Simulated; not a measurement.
# Charge state −1 of Br_O in CaO (Fm-3m), part 2 of 2

How does the lattice of CaO (Fm-3m) respond to Br_O at charge −1, and which states lie at the filling edge? The model is a cell of 54 host atoms with 1 O taken out and 1 Br put in.

Plane-wave PAW DFT, r2SCAN; relaxation and single points of a defect supercell at fixed charge in a uniform background.

So far: The starting structure; Geometry, r2SCAN.

### Step 3. Levels and charges at this geometry

Level of this step: plane-wave PAW DFT, r2SCAN; single point of a charged defect supercell on the structure relaxed with r2SCAN; PAW set soft_1.

Defect states can disperse in a cell of this size, so the energy is taken again at a 2×2×2 shifted mesh, on the relaxed structure. This run also reports how far each state near the gap is spread, and the spin density at the nuclei.

The sampling is now a 2×2×2 shifted mesh.

File qm1_M2.point/input.yaml:

```yaml
crystal:
  checkpoint: "../qm1_M2.relax.run"
  host: checkpoint
total_charge: -1
basis:
  ecutwfc: 500
  xc_grid: 2
hamiltonian:
  xc: r2scan
  pseudopotentials: { kind: paw, paw: { folder: soft_1 } }
kpoints:
  mp_grid: { grid: [2, 2, 2], shift: [0.5, 0.5, 0.5] }
magnetization:
  spin_polarized: true
  initial_magnetization: 2
  spin_locking: { lock_magnetization: hard }
scf:
  occupations: { method: fermi_dirac, width: 0.01 }
  max_iter: 80
output:
  forces: true
  eigenvalues: true
  charged_corrections:
    epsilon: 3.85
    static_epsilon: 16.67
    defect_position: [0.5, 0.5, 0.5]
  eigenstates: { localisation: true }
  populations: true
  efg: {}
  band_densities: [{ bands: [v1, v1] }, { bands: [c1, c1] }]
  write_density: true
  write_potential: true
  volumetric_format: npy
  elf: true
checkpoint:
  read: "../qm1_M2.relax.run"
  write: "../qm1_M2.point.run"
  compress: false
  write_wavefunctions: false
  write_every: 100000
```

Run with:

```sh
$ dft run input.yaml --threads 4 --pin off --max-ram 7536MiB --backend cpu --events-out ev --progress --plain --runs-dir out
```

Numbers of over 12 decimals in the logs are rounded to 6 here.

The log of the run:

```text
[...]
crystal.checkpoint: the structure is that of <dir>, a `relax` run, at its step 5: its result, under r2scan at a charge of -1 e; 54 atoms read, 0 with a starting moment; crystal.structure_sha256 for this input is
[...]
Crystal: 54 atoms, lattice volume = 744.345 Å³
Basis set: ecut = 500 eV, 18883 PW (Γ), exchange–correlation on 150×150×150 points (8 copies of the dense FFT grid, shifted against one another)
Bands: 272, of which v1, the nominal top of the filled ones, is band 217 counted from 1 (216 counted from 0)
Symmetry: 1 space group operations
[...]
k-points: 4 of 8 (time reversal used)
[...]
Stability of the state it starts from, as read at its close in the collinear treatment: not read, because the mixer in use, unlike msr1, does not test its closes by its own steps (another_mixer); its run was given moments
Starting moments: Σ|m| = 2 μB on 54 of 54 sites; this step starts from the density that it was given
[...]
SCF iter  10: F=-66848.527181 eV  HF=-66848.527181 eV  |F-HF|=3.30e-9  |Δ(HF+E_count)|=   1.08e-8  Δρ=6.09e-7 (↑5.94e-7 ↓6.09e-7)  dr2=4.11e-9  dr2_τ=2.09e-10  dr2_m=4.47e-11  M=2.000 μB ∫|m|=2.215 μB  ethr=4.17e-12  ⟨swp⟩=6.0  Hψ=10687  notcnv=0
SCF 1 converged in 10 iterations: F = -66848.527181 eV  dr2 = 4.11e-9
[...]
this state was not tested for a lower state beside it, because the mixer in use, unlike msr1, does not test its closes by its own steps (another_mixer; see scf.mixing.algorithm and scf.lower_state_search)
SCF converged after 10 iterations
Magnetization: 2.0000 μB (218.0000 up, 216.0000 down)
Absolute magnetization: 2.2171 μB (∫|ρ↑−ρ↓|, with the PAW one-centre terms)
[...]
Per-site moments (μB) at R_I (Å): [(0.020439, 0.966111), (-0.00188087, 0.989333), (0.028119, 0.982116), [... 51 left out ...]
Free energy (F): -66848.527181 eV
[...]
Internal energy: -66848.522542 eV  (E = F + TS)
E sigma→0 (E₀):  -66848.524862 eV
Entropy (-TS):   -0.004639 eV (-0.086 meV/atom)
Fermi energy:    12.333769 (↑ 12.622770, ↓ 9.788962) eV
[...]
--- Forces (eV/Å), atoms counted from 1 ---
  atom   1  Ca    -0.00010138    -0.00130938    -0.00243421
  atom   2  O      0.00209479    -0.00014529     0.00668750
  [... 19 atoms left out ...]
  atom  22  O     -0.02554521     0.07968268    -0.03183921
  [... 3 atoms left out ...]
  atom  26  O     -0.02875709    -0.02966349     0.08421887
  [... 1 atom left out ...]
  atom  28  Br     0.00217760     0.00005034     0.00182049
  atom  29  Ca    -0.02898887    -0.02647775     0.05435899
  [... 3 atoms left out ...]
  atom  33  Ca    -0.04174722     0.04749811    -0.02827778
  [... 1 atom left out ...]
  atom  35  Ca    -0.04401710     0.04236827     0.02531573
  [... 9 atoms left out ...]
  atom  45  Ca     0.04493899    -0.04104377    -0.02818867
  atom  46  O     -0.07908779     0.02787216     0.03461519
  atom  47  Ca     0.04038262    -0.04608656     0.02470375
  [... 3 atoms left out ...]
  atom  51  Ca     0.02961975     0.02873244    -0.05606028
  [... 3 atoms left out ...]
  max |Σ_I F_I| component: 2.48e-2 eV/Å
--- PAW observables at the nuclei: V_zz in 10²¹ V/m², potentials from the cell's mean, atoms counted from 1 ---
  [... 42 lines on atoms farther from the defect left out ...]
  atom  22  O  V_zz =    +0.443891   η = 0.1503   by run symmetry: allowed
            electrostatic potential = -625.064703 V   contact ρ = 2155.193393 e/Å³   contact ρ_s (e/Å³): all electrons -0.016319, valence -0.024220
  [... 6 lines on atoms farther from the defect left out ...]
  atom  26  O  V_zz =    +0.443473   η = 0.1258   by run symmetry: allowed
[...]
atom  28  Br V_zz =    -0.313556   η = 0.1631   by run symmetry: allowed
[...]
atom  29  Ca V_zz =    -1.191557   η = 0.0633   by run symmetry: allowed
[...]
atom  33  Ca V_zz =    -1.167771   η = 0.0711   by run symmetry: allowed
[...]
atom  35  Ca V_zz =    -1.159232   η = 0.0690   by run symmetry: allowed
[...]
atom  45  Ca V_zz =    -1.169476   η = 0.0682   by run symmetry: allowed
[...]
atom  46  O  V_zz =    +0.441291   η = 0.1461   by run symmetry: allowed
[...]
atom  47  Ca V_zz =    -1.166256   η = 0.0693   by run symmetry: allowed
[...]
atom  51  Ca V_zz =    -1.187630   η = 0.0639   by run symmetry: allowed
[...]
--- Charged-cell corrections in eV (Makov–Payne, q = -1.000 e, ε = 3.850 of the electrons, 16.670 with the ions) ---
[...]
E_corr1          = +0.595995  (monopole, q²α_M/2εL)
  F Makov-Payne    = n/a  (the rows are of the electrons' constant alone; dft place-levels tells what screens the charge)
[...]
--- Band table (eV; the first three rows and the last of 8) ---
[...]
[... further k-points left out ...]
--- Löwdin populations: 54 sites ---
  site symbol       q [e]    m [muB]
     0     Ca      8.3234     0.0014
     1      O      7.3648    -0.0036
  [... 19 atoms left out ...]
    21      O      7.3650    -0.0034
  [... 3 atoms left out ...]
    25      O      7.3649    -0.0034
  [... 1 atom left out ...]
    27     Br      7.5923    -0.0033
    28     Ca      8.3341     0.0021
  [... 3 atoms left out ...]
    32     Ca      8.3342     0.0021
  [... 1 atom left out ...]
    34     Ca      8.3342     0.0021
  [... 9 atoms left out ...]
    44     Ca      8.3342     0.0021
    45      O      7.3650    -0.0034
    46     Ca      8.3342     0.0021
  [... 3 atoms left out ...]
    50     Ca      8.3341     0.0021
  [... 3 atoms left out ...]
  spilling = 0.022644 (of n_electrons = 434.000000)
--- Band densities, each state counted as filled ---
  window                                       electrons  max residual (eV)  cut levels
  bands: [v1, v1]                    1.000000 + 1.000000             2.2e-4           2
  bands: [c1, c1]                    1.000000 + 1.000000             1.6e-4           2
```

It took 4.8 min on 4 threads of Arm Neoverse V1, shared host; peak memory 5.3 GiB.

The column dr2 measures how far the density is from self-consistency, as an energy; F and HF (Harris–Foulkes) agree once it is small.

Under r2SCAN at a 2×2×2 shifted mesh the largest force component on this structure is 0.08 eV/Å.

States next to the filling edge at the first k-point, on the run's own zero (eigenstates.tsv). The participation number counts the atoms that a state is spread over, of 54; bands count from 0.

```
spin  band  energy (eV)  occupation  participation  largest share on  share
down   210        7.260        1.00           20.2               O20   0.07
down   211        7.280        1.00           18.8                O2   0.10
down   212        7.281        1.00           18.7                O2   0.10
down   213        7.398        1.00           23.9               O54   0.07
down   214        7.537        1.00           25.0               O54   0.06
down   215        7.537        1.00           25.0                O2   0.06
down   216       12.253        0.00           45.6              Ca33   0.03
down   217       12.253        0.00           45.6              Ca29   0.03
down   218       12.349        0.00           43.7              Br28   0.04
down   219       12.705        0.00           44.6              Ca33   0.03
down   220       12.706        0.00           44.6              Ca29   0.03
  up   215        7.540        1.00           25.0                O2   0.06
  up   216       12.150        1.00           45.4              Ca29   0.03
  up   217       12.151        1.00           45.4              Ca33   0.03
  up   218       12.257        1.00           43.1              Br28   0.04
  up   219       12.605        0.85           44.5              Ca33   0.03
  up   220       12.606        0.84           44.5              Ca29   0.04
  up   221       12.847        0.00           43.9              Ca25   0.03
  up   222       13.265        0.00           46.8              Ca15   0.03
  up   223       13.265        0.00           46.8              Ca39   0.03
  up   224       13.308        0.00           48.2              Ca11   0.03
  up   225       13.484        0.00           53.2              Br28   0.02
```

Löwdin populations of the atoms near the centre, and their excess over far atoms of the same element, which can also hold differences between inequivalent host sites (the log counts sites from 0):

```
atom  distance from the centre (Å)  electrons  excess
Br28                          0.00      7.592       -
Ca45                          2.64      8.334   0.001
Ca47                          2.64      8.334   0.001
Ca51                          2.64      8.334   0.001
Ca33                          2.64      8.334   0.001
Ca29                          2.64      8.334   0.001
Ca35                          2.64      8.334   0.001
 O22                          3.40      7.365  -0.004
```

The atoms' spheres hold 0.70 of the 2 μB, none over 0.04 μB.

Isotropic hyperfine couplings from the contact spin densities (Fermi contact term with core polarisation, no dipolar part), the largest:

```
atom  isotope  distance from the centre (Å)  contact spin density (e/Å³)  A (MHz)
Br28     79Br                          0.00                       -0.393    -32.7
Ca33     43Ca                          2.64                      -0.0842      1.9
Ca35     43Ca                          2.64                      -0.0842      1.9
Ca45     43Ca                          2.64                      -0.0842      1.9
Ca47     43Ca                          2.64                      -0.0841      1.9
Ca29     43Ca                          2.64                      -0.0841      1.9
Ca51     43Ca                          2.64                      -0.0840      1.9
 Ca3     43Ca                          5.36                      -0.0659      1.5
 Ca5     43Ca                          5.36                      -0.0659      1.5
 Ca7     43Ca                          5.36                      -0.0658      1.5
```

Spin density in the ac plane at fractional y = 0.500, through the centre, with atoms of O and Br within 0.45 Å of it.

Values in units of 1e-3 e/Å³, 13 rows by 16 columns, each cell a mean:
```
 3.2  2.1  1.4  2.5  4.0  3.0  1.6  1.8  2.6  3.3  2.8  1.7  1.2  1.4  2.5  3.7
 2.0 -0.1 -4.5 -0.5  2.3  2.7  0.9 -2.9 -1.4  1.4  2.3  1.3 -1.6 -3.3  0.5  2.2
 2.6  1.4 -2.9 -3.6  0.6  2.5  1.9 -0.7 -3.6 -0.2  2.1  2.2  0.2 -3.9 -1.7  1.4
 3.5  3.7  1.8  0.9  1.8  3.7  4.6  2.9  1.2  1.0  2.3  3.7  2.6  1.2  1.0  1.7
 2.4  2.4  2.1  2.6  4.2  4.7  4.6  4.3  3.8  3.4  2.7  2.3  2.1  1.9  2.6  2.8
 2.4  0.3 -1.5  0.8  3.5  5.0  2.5 -0.1  1.4  3.6  3.5  1.3 -0.7 -1.1  1.8  3.3
 3.0  1.2 -4.2 -2.6  1.1  3.6  3.2  0.0 -0.1  1.4  4.2  2.4 -0.5 -5.0 -0.7  2.4
 3.3  2.7  0.8 -0.2  0.9  2.7  4.0  3.0  1.3  1.9  4.8  4.7  2.2  0.3  0.2  1.7
 2.4  2.4  2.0  2.4  2.9  2.5  2.7  3.1  4.1  5.0  4.6  3.9  2.9  2.2  2.9  2.8
 2.1  0.6  0.2  1.6  3.4  2.9  1.0  0.1  1.3  3.5  3.9  1.9  0.1  0.6  2.7  3.8
 2.0 -0.2 -5.1 -2.2  1.3  2.2  0.9 -3.5 -3.4  0.7  2.3  1.5 -1.9 -6.1 -0.6  2.0
 2.7  1.7 -0.5 -1.8  0.7  2.3  2.4  1.0 -1.5  0.1  2.4  3.3  1.5 -1.8 -0.7  1.9
 3.8  3.1  2.0  1.8  2.0  2.4  3.2  3.1  2.6  2.0  2.4  3.6  3.1  1.9  2.2  3.2
```
Columns run along a (10.2 Å), rows up along c (10.2 Å). Atoms in or near the plane, at fractional coordinates: O at (0.17, 0.17), O at (0.17, 0.50), O at (0.17, 0.83), O at (0.50, 0.17), Br at (0.50, 0.50), O at (0.50, 0.83), O at (0.83, 0.17), O at (0.83, 0.50), O at (0.83, 0.83).

ELF in the ac plane at fractional y = 0.500, through the centre, with atoms of O and Br within 0.45 Å of it. It is the smooth field of the valence electrons, not physical close to the nuclei.

Ten even steps from '0' (0.03) to '9' (0.87), each cell a mean:
```
02332100000233200000133310000
14788620001588751000378874000
15898874002699887200389888510
03895688301588579620279758850
01588789510268779840037868972
00148998610026899840003789973
00002566410001366630000246652
00000011000121001100000001110
01332100014787630000133310000
14788630016999985100378874100
15898874016996589610389888510
03895687304894028951179758850
01588689511698317983037878972
00148998610169989984003789973
00003566410014799973000246652
00000011000000135531000001110
01332100000233200000133310000
14788620002688751000378874000
15898874002699886200389888510
03895688301598579610279758850
01588689510278779840037867972
00148998610026899840003789973
00002566410001466530000246652
00000011000000001100000001110
```
Columns run along a (10.2 Å), rows up along c (10.2 Å). Atoms in or near the plane, at fractional coordinates: O at (0.17, 0.17), O at (0.17, 0.50), O at (0.17, 0.83), O at (0.50, 0.17), Br at (0.50, 0.50), O at (0.50, 0.83), O at (0.83, 0.17), O at (0.83, 0.50), O at (0.83, 0.83).

Valence density in the ac plane at fractional y = 0.500, through the centre, with atoms of O and Br within 0.45 Å of it. It is the smooth field of the valence electrons, not physical close to the nuclei.

Ten steps, logarithmic in the rise over the least value, from '0' (0.1 e/Å³) to '9' (7.0 e/Å³), each cell a mean:
```
01221000000122100000112110000
12455320001245431000134542100
12578752001368864100246875310
02579974100258996310137998520
01358985200136897520025799641
00125665310013566421002466541
00001333200001233210000123321
00000001000111001100000001110
01221000001233210000112210000
12454310012455542100134542100
12578742012465554310146885310
02479974102455145420136998520
01358985211245446531024799641
00125665310124566532002466542
00001333200002344431000123321
00000011000000112211000000110
01221000000122100000112110000
12454320001345431000134542100
12578752001368863100146875310
02479974100358996310136998520
01358986310147997420025799741
00125665310013566420002467542
00001333210001233310000123321
00000011000000001100000001110
```
Columns run along a (10.2 Å), rows up along c (10.2 Å). Atoms in or near the plane, at fractional coordinates: O at (0.17, 0.17), O at (0.17, 0.50), O at (0.17, 0.83), O at (0.50, 0.17), Br at (0.50, 0.50), O at (0.50, 0.83), O at (0.83, 0.17), O at (0.83, 0.50), O at (0.83, 0.83).

From the caveats of place-levels on the r2SCAN run of this state at a 2×2×2 shifted mesh, each cut to its opening words:

- charge −1 (2 μB): it parts from the run at its places by a charge that spreads by about 3.4 Å along one vector (1.4 Å or more is wide), by its potential at epsilon 3.85, taken [...]
- charge −1 (2 μB): its alignment with the host at atomic sites is doubtful: the cell is too small to show whether the defect's potential has decayed: take a larger one
- charge −1 (2 μB): its moments are held at its close (magnetization.spin_locking), by a field of 0.289 eV a Bohr magneton, and its energy and levels are of the state that this [...]
- charge −1 (2 μB): flagged: stability check not made

### Step 4. Summary of results

| Quantity | Value |
| --- | --- |
| charge | −1 |
| total moment | 2.00 μB, locked in the input |
| energy over the lowest state of this charge, uncorrected | 0.34 eV |
| energy gained in the first finished relaxation of this state as set up | 3.27 eV, from the randomly displaced start |
| largest displacement from the ideal sites | 0.24 Å |
| neighbours of Br28 | Ca 2.64, Ca 2.64, Ca 2.64, Ca 2.64, Ca 2.64, Ca 2.64 Å |
| move of Br28 off its site | 0.00 Å |
| states at the filling edge | filled in part |

At charge −1 the cell relaxes by 3.27 eV from its start (a figure that depends in part on that start) in its first finished relaxation; after the last one (r2SCAN) atoms stand up to 0.24 Å from the ideal sites. place-levels (r2SCAN) holds charge −1 at 0 μB (lowest) and 2 μB (0.34 eV over the lowest), and puts (0/−1) at 4.25 eV (with band filling) above the valence top, with a gap of 4.20 eV. Another run of this charge, with another spin or start, lies 0.34 eV lower under r2SCAN at a 2×2×2 shifted mesh, so this is not the ground state. The energy fell by 3.269 eV from the randomly displaced start; against the sites as typed, Ca51 ends farthest off, by 0.24 Å, once the mean shift is taken out. Under r2SCAN at a 2×2×2 shifted mesh, some levels at the filling edge are filled in part, under a smearing of 0.01 eV. Under r2SCAN the spin or a carrier reads as spread out; as far as it is, those hyperfine couplings shrink as the cell grows and aren't those of a centre alone. Limits: r2SCAN makes the gap too small and tends to spread out bound carriers.

[Logs are printed without paths, hosts, clocks, repeated set-up lines and the standing remarks that a program may print on its own settings, such as how far it seeks lower states.]

[Hosts, paths, dates, database ids (printed as entryN), source tags and the programs' standing remarks are cut or masked in the printed files.]

[A defect's name tells the site on which it was built; relaxed atoms can leave that site.]

[For some hosts the program warned that the k-mesh of the response run may be too coarse for force constants and the static dielectric constant; such warnings are not shown here.]
